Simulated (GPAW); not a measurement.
Two runs for the O K edge of atom 1 in Li2O (Fm-3m). Run A: GPAW, PBE, full core hole (charged cell), 18-atom cell with 5.6 Å between holes, 4×4×4 k points, dipole transitions, Gaussian full width 0.9 eV up to 4 eV, rising linearly to 3.5 eV at 25 eV. Run B differs in one choice.

Energy from the lowest empty level; intensity scaled to a mean of 1 over the first 20 eV:

```
E (eV)     A     B
  -2.0  0.00  0.00
  -1.5  0.00  0.00
  -1.0  0.00  0.00
  -0.5  0.00  0.00
   0.0  0.05  0.03
   0.5  0.26  0.18
   1.0  0.71  0.51
   1.5  1.70  1.34
   2.0  2.36  2.36
   2.5  2.06  2.15
   3.0  1.52  1.82
   3.5  0.66  1.05
   4.0  0.20  0.33
   4.5  0.13  0.11
   5.0  0.44  0.16
   5.5  1.12  0.54
   6.0  1.95  1.31
   6.5  2.75  2.24
   7.0  3.43  3.05
   7.5  3.34  3.47
   8.0  2.50  3.12
   8.5  1.64  2.33
   9.0  1.06  1.60
   9.5  0.68  1.11
  10.0  0.38  0.78
  10.5  0.20  0.50
  11.0  0.16  0.27
  11.5  0.20  0.18
  12.0  0.28  0.20
  12.5  0.37  0.27
  13.0  0.43  0.35
  13.5  0.45  0.42
  14.0  0.43  0.45
  14.5  0.39  0.44
  15.0  0.37  0.40
  15.5  0.41  0.36
  16.0  0.51  0.37
  16.5  0.67  0.44
  17.0  0.83  0.58
  17.5  0.94  0.75
  18.0  0.96  0.90
  18.5  0.94  0.98
  19.0  0.93  0.99
  19.5  0.98  0.96
  20.0  1.09  0.96
  20.5  1.20  1.01
  21.0  1.26  1.12
  21.5  1.22  1.22
  22.0  1.08  1.26
  22.5  0.89  1.21
  23.0  0.71  1.07
  23.5  0.56  0.89
  24.0  0.47  0.72
  24.5  0.42  0.58
  25.0  0.41  0.48
  25.5  0.41  0.43
  26.0  0.43  0.41
  26.5  0.45  0.42
  27.0  0.48  0.43
  27.5  0.50  0.45
  28.0  0.52  0.47
  28.5  0.54  0.49
  29.0  0.56  0.52
```

**Question.** What was changed?
a) the plane-wave cutoff
b) the volume of the cell
c) the broadening
d) the size of the supercell

(b): run B changes the volume scale from 1 to 0.94. Against the first run the r.m.s. difference is 23 %. A shift of +0.4 eV leaves 11 %. The highest intensity below 16 eV goes from 7.2 eV (3.52) to 7.5 eV (3.47). Other settings could leave a like mark; this is the one that was changed.

Measured cost of the runs behind these results (GPAW, PBE, Li2O, cutoff 500 eV), all on 2 MPI ranks of Arm Neoverse V2, shared host:

| run | atoms | k-mesh | spectrum's k-mesh | empty bands | core hole | wall time |
| --- | --- | --- | --- | --- | --- | --- |
| SCF | 3 | 9×9×9 | – | – | – | 4 s |
| core-level spectrum | 18 | 3×3×3 | 4×4×4 | 90 | FCH | 2 min |
| core-level spectrum | 18 | 3×3×3 | 4×4×4 | 85 | FCH | 1.8 min |

[Banner, clock and machine lines of the logs are left out without a mark of their own.]

[Logs are printed without paths, hosts, clocks, repeated set-up lines and the standing remarks that a program may print on its own settings, such as how far it seeks lower states.]

[Hosts, paths, dates, database ids (printed as entryN), source tags and the programs' standing remarks are cut or masked in the printed files.]

[Lists of maxima count a maximum above −3 eV only where it reaches 4 % of the highest in the window and stands out from its surroundings by 2 % of it (1.5 % where it reaches 55 %); shoulders and weaker maxima are passed over, and of the rest the first, up to two pre-edge ones and the few strongest are named.]
